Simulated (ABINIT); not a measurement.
RbBr (Fm-3m): refractive index against wavelength

The refractive index of RbBr (Fm-3m) below the direct gap (4.36 eV on the mesh) is read from one computed spectrum, n = √(Re ε).

Symmetry: Fm-3m, No. 225, cubic system. Conventional cell: a = 6.854 Å, b = 6.854 Å, c = 6.854 Å, α = 90.00°, β = 90.00°, γ = 90.00°. Around Rb on site a lie 6 Br at 3.43 Å. Br on site b has 6 Rb at 3.43 Å as nearest neighbours.

Method: ABINIT 10.8.3, PBE, independent particles, k-mesh 9×9×9, Lorentzian half width 0.05 eV.

Launch of the response step: `optic optic.abi`. The run took 1.9 min, its band step included, on 4 threads of Intel(R) Xeon(R) Platinum 8259CL CPU @ 2.50GHz (Skylake/Cascade Lake), with other jobs on the host.

| wavelength (nm) | photon energy E (eV) | n |
| --- | --- | --- |
| 1064 | 1.165 | 1.6904 |
| 850 | 1.459 | 1.6966 |
| 700 | 1.771 | 1.7050 |
| 633 | 1.959 | 1.7110 |
| 532 | 2.331 | 1.7255 |
| 450 | 2.755 | 1.7469 |
| 405 | 3.061 | ? |

In the single-oscillator model n² − 1 = E₀E_d/(E₀² − E²), so 1/(n² − 1) = E₀/E_d − E²/(E₀E_d) is linear in E².

Working, on the rows shown:

| x = E² (eV²) | y = 1/(n² − 1) |
| --- | --- |
| 1.35784 | 0.538372 |
| 2.12762 | 0.532353 |
| 3.13716 | 0.524377 |
| 3.83641 | 0.518801 |
| 5.43137 | 0.505727 |
| 7.59115 | 0.48741 |

Means: x̄ = 3.9136, ȳ = 0.51784. Σ(x − x̄)(y − ȳ) = -0.2138, Σ(x − x̄)² = 26.16. Slope = -0.2138 / 26.16 = -0.008175; intercept = ȳ − slope · x̄ = 0.54983. Turned back into n, the line misses the rows shown by at most 0.00044.

What does the fit predict for the withheld row, and how well does it do?

At x = 9.3718 the line gives y = 0.47322, that is 1.7644. The run gave 1.7665, so the extrapolation is off by 0.0021, 3 % of the range in the table.

Refitted with all rows, the slope is -0.008323 and the intercept 0.55029. These give E₀ = √(intercept/−slope) = 8.13 eV and E_d = E₀/intercept = 14.8 eV; E₀ is 1.9 times the direct gap. The electronic limit at long wavelengths, without lattice vibrations, is n = √(1 + 1/intercept) = 1.678. The cell comes from an older database entry, whose edges can be off by a per cent or so. Excitons are left out and so are local fields; PBE gaps are as a rule too small. The values come from a sum over the points of one k-mesh and carry its error, which grows as the direct gap shrinks. Spin-orbit coupling is left out.
